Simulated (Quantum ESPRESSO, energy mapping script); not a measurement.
# Spin model of CrBr2 from collinear orders (isotropic strain to volume × 1.06)

How strongly do the moments of CrBr2 couple under PBE+U (3.5 eV), QE, GBRV? The plan is to run several orders and fit a Heisenberg model.

Program: Quantum ESPRESSO 7.5. Level of theory: PBE with U = 3.5 eV on Cr d, ortho-atomic projectors; plane waves, U on orthogonalised atomic orbitals unless named otherwise, collinear spin, no spin–orbit coupling. Results are calculated unless marked as measured.

## Step 1: Set-up

It takes space group C2/m (No. 12, monoclinic). The conventional cell has a = 7.636 Å, b = 3.734 Å, c = 6.634 Å, α = 90.00°, β = 96.41°, γ = 90.00°. Nearest to Cr lie 6 Br at 2.60 to 3.26 Å. Nearest to Br lie 3 Cr at 2.60 to 3.26 Å. Farther neighbours and most contacts between anions are not listed.

The cell comes from a database of computed structures, and need not be the one that the compound takes in experiment.

This cell differs from the given one by: isotropic strain to volume × 1.06. Atoms follow the cell and are not relaxed.

The U corrects the self-interaction that lets semilocal functionals spread d and f electrons too far. Its value here is typed, not computed. These runs use Quantum ESPRESSO.

## Step 2: Order 1: parallel, cell A of 6 atoms

The parallel order is the zero of energy for this cell and mesh.

The potential files are GBRV's for PBE; pw.x takes the functional from them.

pw.in

```
&control
  calculation = 'scf'
  prefix = 'pw'
  outdir = './tmp/'
  pseudo_dir = './pseudo/'
  verbosity = 'low'
/
&system
  ibrav = 0
  nat = 6
  ntyp = 2
  ecutwfc = 45
  ecutrho = 360
  nbnd = 44
  occupations = 'smearing'
  smearing = 'fd'
  degauss = 0.00367493
  nspin = 2
  starting_magnetization(1) = 0.2143
/
&electrons
  conv_thr = 1.5e-08
  electron_maxstep = 120
  mixing_beta = 0.3
  mixing_mode = 'plain'
/
ATOMIC_SPECIES
  Cr 51.9961 Cr.upf
  Br 79.9040 Br.upf
CELL_PARAMETERS angstrom
  3.81811253 -1.86696716 0.00000000
  0.74110252 0.00000000 -6.59276145
  3.81811253 5.60090147 0.00000000
ATOMIC_POSITIONS crystal
  Cr 0.00000000 0.00000000 0.00000000
  Cr 0.50000000 0.00000000 0.50000000
  Br 0.96866100 0.76677200 0.32288700
  Br 0.46866100 0.76677200 0.82288700
  Br 0.53133900 0.23322800 0.17711300
  Br 0.03133900 0.23322800 0.67711300
K_POINTS automatic
  5 4 3 0 0 0
HUBBARD {ortho-atomic}
U Cr-3d 3.5
```

On the command line:

```console
$ OMP_NUM_THREADS=1 mpirun -n 8 pw.x -nk 8 -in pw.in > pw.out
```

Log:

```text
Program PWSCF v.7.5 starts
[...]
unit-cell volume          =    1268.5552 (a.u.)^3
     number of atoms/cell      =            6
[...]
number of electrons       =        56.00
     number of Kohn-Sham states=           44
     kinetic-energy cutoff     =      45.0000  Ry
     charge density cutoff     =     360.0000  Ry
     scf convergence threshold =      1.5E-08
[...]
Exchange-correlation=  SLA  PW   PBX  PBC
[...]
Hubbard projectors: ortho-atomic
     Hubbard parameters of DFT+U (Dudarev formulation) in eV:
[...]
atomic species   magnetization
[...]
2 Sym. Ops., with inversion, found
[...]
number of k points=    31  Fermi-Dirac smearing, width (Ry)=  0.0037
[...]
Number of occupied Hubbard levels =    6.8000
     Atomic wfc used for Hubbard projectors are orthogonalized
[...]
iteration #  1     ecut=    45.00 Ry     beta= 0.30
[...]
Number of occupied Hubbard levels =    8.8348
[...]
total energy              =    -538.44298263 Ry
     estimated scf accuracy    <       0.33030153 Ry
     total magnetization       =     8.00 Bohr mag/cell
     absolute magnetization    =     8.58 Bohr mag/cell
     iteration #  2     ecut=    45.00 Ry     beta= 0.30
[...]
total energy              =    -538.50277403 Ry
     estimated scf accuracy    <       0.07741622 Ry
     total magnetization       =     8.00 Bohr mag/cell
     absolute magnetization    =     8.44 Bohr mag/cell
     iteration #  3     ecut=    45.00 Ry     beta= 0.30
[...]
total energy              =    -538.52295226 Ry
     estimated scf accuracy    <       0.02253203 Ry
     total magnetization       =     8.00 Bohr mag/cell
     absolute magnetization    =     8.54 Bohr mag/cell
     iteration #  4     ecut=    45.00 Ry     beta= 0.30
[...]
total energy              =    -538.53085055 Ry
     estimated scf accuracy    <       0.00746877 Ry
     total magnetization       =     8.00 Bohr mag/cell
     absolute magnetization    =     8.54 Bohr mag/cell
     iteration #  5     ecut=    45.00 Ry     beta= 0.30
[...]
total energy              =    -538.53140013 Ry
     estimated scf accuracy    <       0.00093761 Ry
     total magnetization       =     8.00 Bohr mag/cell
     absolute magnetization    =     8.57 Bohr mag/cell
     iteration #  6     ecut=    45.00 Ry     beta= 0.30
[...]
total energy              =    -538.53159865 Ry
     estimated scf accuracy    <       0.00007450 Ry
     total magnetization       =     8.00 Bohr mag/cell
     absolute magnetization    =     8.59 Bohr mag/cell
     iteration #  7     ecut=    45.00 Ry     beta= 0.30
[...]
total energy              =    -538.53162161 Ry
     estimated scf accuracy    <       0.00001587 Ry
     total magnetization       =     8.00 Bohr mag/cell
     absolute magnetization    =     8.59 Bohr mag/cell
     iteration #  8     ecut=    45.00 Ry     beta= 0.30
[...]
total energy              =    -538.53162889 Ry
     estimated scf accuracy    <       0.00000255 Ry
     total magnetization       =     8.00 Bohr mag/cell
     absolute magnetization    =     8.59 Bohr mag/cell
     iteration #  9     ecut=    45.00 Ry     beta= 0.30
[...]
total energy              =    -538.53163091 Ry
     estimated scf accuracy    <       0.00000144 Ry
     total magnetization       =     8.00 Bohr mag/cell
     absolute magnetization    =     8.59 Bohr mag/cell
     iteration # 10     ecut=    45.00 Ry     beta= 0.30
[...]
total energy              =    -538.53163171 Ry
     estimated scf accuracy    <       0.00000021 Ry
     total magnetization       =     8.00 Bohr mag/cell
     absolute magnetization    =     8.59 Bohr mag/cell
     iteration # 11     ecut=    45.00 Ry     beta= 0.30
[...]
total energy              =    -538.53163208 Ry
     estimated scf accuracy    <       0.00000008 Ry
     total magnetization       =     8.00 Bohr mag/cell
     absolute magnetization    =     8.59 Bohr mag/cell
     iteration # 12     ecut=    45.00 Ry     beta= 0.30
[...]
total energy              =    -538.53163225 Ry
     estimated scf accuracy    <       0.00000006 Ry
     total magnetization       =     8.00 Bohr mag/cell
     absolute magnetization    =     8.59 Bohr mag/cell
     iteration # 13     ecut=    45.00 Ry     beta= 0.30
[...]
Magnetic moment per site  (integrated on atomic sphere of radius R)
     atom   1 (R=0.252)  charge= 12.1134  magn=  3.6501
     atom   2 (R=0.252)  charge= 12.1134  magn=  3.6501
     atom   3 (R=0.252)  charge=  4.9838  magn= -0.0465
     atom   4 (R=0.252)  charge=  4.9838  magn= -0.0465
     atom   5 (R=0.252)  charge=  4.9838  magn= -0.0465
     atom   6 (R=0.252)  charge=  4.9838  magn= -0.0465
[...]
-0.003  0.024 -0.000  0.007  0.000
       0.000 -0.000  0.091 -0.000 -0.047
       0.002  0.007 -0.000  0.025  0.000
      -0.000  0.000 -0.047  0.000  0.044
     Number of occupied Hubbard levels =    8.8276
 ------ SPIN UP ------------
          k = 0.0000 0.0000 0.0000 (  6489 PWs)   bands (ev):
   -68.9553 -68.9550 -40.4444 -40.4389 -40.4378 -40.4361 -40.0832 -40.0832
   -11.4706 -10.9646 -10.9550 -10.8200  -1.4782  -1.4049  -0.2458  -0.1644
    -0.0713   0.2229   0.5906   0.6594   0.7502   0.9995   1.1051   1.1221
     1.2403   1.4267   1.5060   1.7790   1.8153   1.8993   2.8056   2.8299
     5.2617   5.2635   6.3952   7.8709   7.9255   8.2881  10.2496  10.4326
    10.9482  12.2278  12.5612  12.5995
          k = 0.0928 0.1897 0.0104 (  6482 PWs)   bands (ev):
   -68.9552 -68.9550 -40.4423 -40.4386 -40.4382 -40.4381 -40.0832 -40.0832
   -11.3569 -11.1083 -10.9178 -10.8467  -1.1460  -0.9822  -0.4532  -0.1051
    -0.0775   0.1184   0.2004   0.3453   0.5819   0.7587   1.0891   1.2717
     1.2933   1.4689   1.5444   1.7591   1.8616   2.1328   2.6324   2.7261
     5.0586   5.1434   7.3659   8.2875   8.4722   8.5198  10.2823  10.6243
    10.9957  11.3210  12.1384  12.2996
          k = 0.0000 0.0000-0.1612 (  6468 PWs)   bands (ev):
[...]
11.3846  11.5029  11.8692  12.5104
          k = 0.0928 0.1897-0.1507 (  6482 PWs)   bands (ev):
[...]
11.1095  11.2828  11.8528  11.9945
          k =-0.0928-0.1897-0.1716 (  6475 PWs)   bands (ev):
[...]
11.0333  11.5268  12.0497  12.0833
          k = 0.0000 0.0000 0.3223 (  6496 PWs)   bands (ev):
[...]
11.1130  11.5604  12.2138  12.3711
          k = 0.0928 0.1897 0.3328 (  6468 PWs)   bands (ev):
[...]
11.1271  11.4487  11.7772  11.9723
          k = 0.1670-0.1138 0.0188 (  6479 PWs)   bands (ev):
[...]
11.0784  11.5600  12.2176  12.2800
          k = 0.2597 0.0759 0.0292 (  6462 PWs)   bands (ev):
[...]
10.8275  11.2216  11.4354  11.8765
          k = 0.0742-0.3035 0.0083 (  6483 PWs)   bands (ev):
[...]
11.2179  11.4932  11.7968  11.9393
          k = 0.1670-0.1138-0.1424 (  6471 PWs)   bands (ev):
[...]
k = 0.2597 0.0759-0.1320 (  6465 PWs)   bands (ev):
[...]
k = 0.0742-0.3035-0.1528 (  6460 PWs)   bands (ev):
[...]
k = 0.1670-0.1138 0.3411 (  6462 PWs)   bands (ev):
[...]
[... cut ...]
[...]
k = 0.0928 0.1897-0.1507 (  6482 PWs)   bands (ev):
[...]
k =-0.0928-0.1897-0.1716 (  6475 PWs)   bands (ev):
[...]
k = 0.0000 0.0000 0.3223 (  6496 PWs)   bands (ev):
[...]
k = 0.0928 0.1897 0.3328 (  6468 PWs)   bands (ev):
[...]
k = 0.1670-0.1138 0.0188 (  6479 PWs)   bands (ev):
[...]
k = 0.2597 0.0759 0.0292 (  6462 PWs)   bands (ev):
[...]
k = 0.0742-0.3035 0.0083 (  6483 PWs)   bands (ev):
[...]
k = 0.1670-0.1138-0.1424 (  6471 PWs)   bands (ev):
[...]
k = 0.2597 0.0759-0.1320 (  6465 PWs)   bands (ev):
[...]
k = 0.0742-0.3035-0.1528 (  6460 PWs)   bands (ev):
[...]
k = 0.1670-0.1138 0.3411 (  6462 PWs)   bands (ev):
[...]
k = 0.2597 0.0759 0.3515 (  6476 PWs)   bands (ev):
[...]
k = 0.0742-0.3035 0.3307 (  6475 PWs)   bands (ev):
[...]
k = 0.1670-0.1138 0.1799 (  6472 PWs)   bands (ev):
[...]
k = 0.2597 0.0759 0.1904 (  6473 PWs)   bands (ev):
[...]
k = 0.0742-0.3035 0.1695 (  6481 PWs)   bands (ev):
[...]
k = 0.3339-0.2276 0.0375 (  6464 PWs)   bands (ev):
[...]
k = 0.3339-0.2276-0.1236 (  6451 PWs)   bands (ev):
[...]
k = 0.4267-0.0379-0.1132 (  6447 PWs)   bands (ev):
[...]
k = 0.2412-0.4174-0.1341 (  6446 PWs)   bands (ev):
[...]
k = 0.4267-0.0379 0.3703 (  6446 PWs)   bands (ev):
[...]
11.9116  11.9620  12.3370  12.6743
          k = 0.2412-0.4174 0.3494 (  6449 PWs)   bands (ev):
[...]
11.9906  12.1892  12.2461  12.6634
          k = 0.3339-0.2276 0.1987 (  6483 PWs)   bands (ev):
[...]
11.3682  12.3586  12.5227  12.5647
          k = 0.4267-0.0379 0.2091 (  6455 PWs)   bands (ev):
[...]
11.6545  11.8325  12.2718  12.5903
          k = 0.2412-0.4174 0.1883 (  6457 PWs)   bands (ev):
   -64.9577 -64.9576 -36.7642 -36.7571 -36.7544 -36.7528 -35.6099 -35.6086
   -11.1314 -11.0634 -11.0067 -10.8995  -0.6797  -0.5710  -0.1207  -0.0392
     0.3910   0.8437   0.9037   0.9693   1.1983   1.2002   1.2330   1.5869
     7.1834   7.3954   7.4348   7.5405   7.9339   8.0613   8.3001   8.3403
     8.3726   8.6314   9.1665   9.3713   9.3785   9.9141  11.3520  11.5887
    11.6545  12.1786  12.2981  12.4689
     the Fermi energy is     3.8428 ev
!    total energy              =    -538.53163240 Ry
     estimated scf accuracy    <          3.8E-09 Ry
     smearing contrib. (-TS)   =      -0.00000000 Ry
     internal energy E=F+TS    =    -538.53163240 Ry
     The total energy is F=E-TS. E is the sum of the following terms:
     one-electron contribution =    -354.39663660 Ry
     hartree contribution      =     190.93100081 Ry
     xc contribution           =    -149.79238676 Ry
     ewald contribution        =    -225.38574891 Ry
     Hubbard energy            =       0.11213906 Ry
     total magnetization       =     8.00 Bohr mag/cell
     absolute magnetization    =     8.59 Bohr mag/cell
     convergence has been achieved in  13 iterations
=------------------------------------------------------------------------------=
   JOB DONE.
=------------------------------------------------------------------------------=
```

Elapsed: 51 s, on 8 MPI ranks of AMD EPYC 7B13 (Zen 3), shared host; peak memory 1.8 GiB; 6.8 min of CPU time.

Spin moment in the sphere by atom:

| atom | spin moment in the sphere (μB) |
| --- | --- |
| Cr1 | 3.65 |
| Cr2 | 3.65 |
| Br3 | -0.05 |
| Br4 | -0.05 |
| Br5 | -0.05 |
| Br6 | -0.05 |

The run ends ferromagnetic.

## Step 3: Run 2 (compensated +−; cell A, 6 atoms)

This order reverses 2 of the 2 neighbours at 3.73 Å, 2 of the 4 neighbours at 4.25 Å and 0 of the 2 neighbours at 6.63 Å, counted for an average magnetic atom.

Changes to pw.in since step 2:

```diff
@@ -10,6 +10,6 @@
   nat = 6
-  ntyp = 2
+  ntyp = 3
   ecutwfc = 45
   ecutrho = 360
-  nbnd = 44
+  nbnd = 40
   occupations = 'smearing'
@@ -19,2 +19,3 @@
   starting_magnetization(1) = 0.2143
+  starting_magnetization(2) = -0.2143
 /
@@ -27,3 +28,4 @@
 ATOMIC_SPECIES
-  Cr 51.9961 Cr.upf
+  Cr1 51.9961 Cr.upf
+  Cr2 51.9961 Cr.upf
   Br 79.9040 Br.upf
@@ -34,4 +36,4 @@
 ATOMIC_POSITIONS crystal
-  Cr 0.00000000 0.00000000 0.00000000
-  Cr 0.50000000 0.00000000 0.50000000
+  Cr1 0.00000000 0.00000000 0.00000000
+  Cr2 0.50000000 0.00000000 0.50000000
   Br 0.96866100 0.76677200 0.32288700
@@ -43,2 +45,3 @@
 HUBBARD {ortho-atomic}
-U Cr-3d 3.5
+U Cr1-3d 3.5
+U Cr2-3d 3.5
```

Log:

```text
[banner, memory and clock lines left out]
Program PWSCF v.7.5 starts
[...]
unit-cell volume          =    1268.5552 (a.u.)^3
     number of atoms/cell      =            6
[...]
number of electrons       =        56.00
     number of Kohn-Sham states=           40
     kinetic-energy cutoff     =      45.0000  Ry
     charge density cutoff     =     360.0000  Ry
     scf convergence threshold =      1.5E-08
[...]
Exchange-correlation=  SLA  PW   PBX  PBC
[...]
Hubbard projectors: ortho-atomic
     Hubbard parameters of DFT+U (Dudarev formulation) in eV:
[...]
atomic species   magnetization
[...]
2 Sym. Ops., with inversion, found
[...]
number of k points=    31  Fermi-Dirac smearing, width (Ry)=  0.0037
[...]
Number of occupied Hubbard levels =    6.8000
     Atomic wfc used for Hubbard projectors are orthogonalized
[...]
iteration #  1     ecut=    45.00 Ry     beta= 0.30
[...]
Number of occupied Hubbard levels =    8.8509
[...]
total energy              =    -538.44642729 Ry
     estimated scf accuracy    <       0.32437968 Ry
     total magnetization       =    -0.00 Bohr mag/cell
     absolute magnetization    =     8.47 Bohr mag/cell
     iteration #  2     ecut=    45.00 Ry     beta= 0.30
[...]
total energy              =    -538.50170478 Ry
     estimated scf accuracy    <       0.07938584 Ry
     total magnetization       =    -0.00 Bohr mag/cell
     absolute magnetization    =     8.36 Bohr mag/cell
     iteration #  3     ecut=    45.00 Ry     beta= 0.30
[...]
total energy              =    -538.52155108 Ry
     estimated scf accuracy    <       0.02267123 Ry
     total magnetization       =    -0.00 Bohr mag/cell
     absolute magnetization    =     8.48 Bohr mag/cell
[...]
total energy              =    -538.53167937 Ry
[...]
iteration # 12     ecut=    45.00 Ry     beta= 0.30
[...]
total energy              =    -538.53167951 Ry
     estimated scf accuracy    <       0.00000005 Ry
     total magnetization       =    -0.00 Bohr mag/cell
     absolute magnetization    =     8.52 Bohr mag/cell
     iteration # 13     ecut=    45.00 Ry     beta= 0.30
[...]
Magnetic moment per site  (integrated on atomic sphere of radius R)
     atom   1 (R=0.252)  charge= 12.1125  magn=  3.6386
     atom   2 (R=0.252)  charge= 12.1125  magn= -3.6386
[...]
-11.4707 -10.9884 -10.9758 -10.8381  -1.2314  -1.1161  -0.2098   0.0615
     0.2493   0.4077   0.6755   1.0842   1.1468   1.2619   1.3318   1.7684
[...]
k = 0.0928 0.1897 0.0104 (  6482 PWs)   bands (ev):
[...]
k = 0.0000 0.0000-0.1612 (  6468 PWs)   bands (ev):
[...]
k = 0.0928 0.1897-0.1507 (  6482 PWs)   bands (ev):
[...]
k =-0.0928-0.1897-0.1716 (  6475 PWs)   bands (ev):
[...]
k = 0.0000 0.0000 0.3223 (  6496 PWs)   bands (ev):
[...]
k = 0.1670-0.1138 0.0188 (  6479 PWs)   bands (ev):
[...]
k = 0.0742-0.3035 0.0083 (  6483 PWs)   bands (ev):
[...]
k = 0.1670-0.1138-0.1424 (  6471 PWs)   bands (ev):
[...]
k = 0.2597 0.0759-0.1320 (  6465 PWs)   bands (ev):
[...]
k = 0.0742-0.3035-0.1528 (  6460 PWs)   bands (ev):
[...]
k = 0.1670-0.1138 0.3411 (  6462 PWs)   bands (ev):
[...]
[... cut ...]
[...]
------ SPIN DOWN ----------
[...]
k = 0.0000 0.0000-0.1612 (  6468 PWs)   bands (ev):
[...]
k = 0.0928 0.1897-0.1507 (  6482 PWs)   bands (ev):
[...]
k =-0.0928-0.1897-0.1716 (  6475 PWs)   bands (ev):
[...]
k = 0.1670-0.1138-0.1424 (  6471 PWs)   bands (ev):
[...]
k = 0.2597 0.0759-0.1320 (  6465 PWs)   bands (ev):
[...]
k = 0.0742-0.3035-0.1528 (  6460 PWs)   bands (ev):
[...]
k = 0.2597 0.0759 0.3515 (  6476 PWs)   bands (ev):
[...]
k = 0.2597 0.0759 0.1904 (  6473 PWs)   bands (ev):
[...]
k = 0.3339-0.2276-0.1236 (  6451 PWs)   bands (ev):
[...]
k = 0.4267-0.0379-0.1132 (  6447 PWs)   bands (ev):
[...]
k = 0.2412-0.4174-0.1341 (  6446 PWs)   bands (ev):
[...]
k = 0.4267-0.0379 0.2091 (  6455 PWs)   bands (ev):
[...]
k = 0.2412-0.4174 0.1883 (  6457 PWs)   bands (ev):
[...]
1.5398   1.6617   1.8689   2.5287   5.0309   7.4260   7.4459   7.8311
     8.0967   8.3417   8.5462   8.7638   9.2585   9.6024  11.1784  11.2606
     the Fermi energy is     3.7751 ev
!    total energy              =    -538.53167972 Ry
     estimated scf accuracy    <       0.00000001 Ry
     smearing contrib. (-TS)   =      -0.00000000 Ry
     internal energy E=F+TS    =    -538.53167972 Ry
     The total energy is F=E-TS. E is the sum of the following terms:
     one-electron contribution =    -354.38259667 Ry
     hartree contribution      =     190.91181913 Ry
     xc contribution           =    -149.78828859 Ry
     ewald contribution        =    -225.38574891 Ry
     Hubbard energy            =       0.11313533 Ry
     total magnetization       =     0.00 Bohr mag/cell
     absolute magnetization    =     8.52 Bohr mag/cell
     convergence has been achieved in  13 iterations
```

Elapsed: 48 s, on 8 MPI ranks; peak memory 2 GiB; 6.3 min of CPU time.

Spin moment in the sphere by atom:

| atom | spin moment in the sphere (μB) |
| --- | --- |
| Cr1 | 3.64 |
| Cr2 | -3.64 |
| Br3 | -0.01 |
| Br4 | 0.01 |
| Br5 | 0.01 |
| Br6 | -0.01 |

The run ends antiferromagnetic, 0.32 meV a magnetic atom below the parallel order of its cell, a difference that unlike orbital or electronic states can set, not exchange alone.

## Step 4: Parallel start in cell B (6 atoms)

The parallel order again, as the reference for this cell.

This run holds the same structure in another cell (a 4.250 → 3.734 Å, b 6.634 → 7.511 Å, c 6.779 → 7.636 Å, α 86.4 → 114.2°, β 81.8 → 90.0°, γ 84.2 → 104.4°).

pw.in

```
&control
  calculation = 'scf'
  prefix = 'pw'
  outdir = './tmp/'
  pseudo_dir = './pseudo/'
  verbosity = 'low'
/
&system
  ibrav = 0
  nat = 6
  ntyp = 2
  ecutwfc = 45
  ecutrho = 360
  nbnd = 44
  occupations = 'smearing'
  smearing = 'fd'
  degauss = 0.00367493
  nspin = 2
  starting_magnetization(1) = 0.2143
/
&electrons
  conv_thr = 1.5e-08
  electron_maxstep = 120
  mixing_beta = 0.3
  mixing_mode = 'plain'
/
ATOMIC_SPECIES
  Cr 51.9961 Cr.upf
  Br 79.9040 Br.upf
CELL_PARAMETERS angstrom
  0.00000000 -3.73393431 0.00000000
  -3.07701001 1.86696716 -6.59276145
  7.63622506 0.00000000 0.00000000
ATOMIC_POSITIONS crystal
  Cr 0.00000000 0.00000000 0.00000000
  Cr 0.50000000 0.00000000 0.50000000
  Br 0.88338600 0.76677200 0.52916000
  Br 0.38338600 0.76677200 0.02916000
  Br 0.61661400 0.23322800 0.97084000
  Br 0.11661400 0.23322800 0.47084000
K_POINTS automatic
  6 6 3 0 0 0
HUBBARD {ortho-atomic}
U Cr-3d 3.5
```

Log:

```text
[banner, memory and clock lines left out]
Program PWSCF v.7.5 starts
[...]
unit-cell volume          =    1268.5552 (a.u.)^3
     number of atoms/cell      =            6
[...]
number of electrons       =        56.00
     number of Kohn-Sham states=           44
     kinetic-energy cutoff     =      45.0000  Ry
     charge density cutoff     =     360.0000  Ry
[...]
The total energy is F=E-TS. E is the sum of the following terms:
     one-electron contribution =    -354.39543663 Ry
     hartree contribution      =     190.92974893 Ry
     xc contribution           =    -149.79230739 Ry
     ewald contribution        =    -225.38574893 Ry
     Hubbard energy            =       0.11212724 Ry
     total magnetization       =     8.00 Bohr mag/cell
     absolute magnetization    =     8.59 Bohr mag/cell
     convergence has been achieved in  13 iterations
[key lines of the parts left out:]
!    total energy              =    -538.53161678 Ry
the Fermi energy is     3.8478 ev
```

Wall time 61 s (8 MPI ranks); peak memory 2.2 GiB.

The run ends ferromagnetic. For each magnetic atom its energy differs from the parallel run of the first cell by 0.11 meV, an error that one common reference would have brought in.

[end of part 1 of 2]

[Logs and program files are shortened in this print: banners, set-up blocks, solver, clock and traceback lines can be left out without a mark of their own.]

[Logs are printed without paths, hosts, clocks, repeated set-up lines and the standing remarks that a program may print on its own settings, such as how far it seeks lower states.]

[Hosts, paths, dates, database ids (printed as entryN), source tags and the programs' standing remarks are cut or masked in the printed files.]

[Where a cell is said to come from a database of computed structures, the database is the Materials Project.]
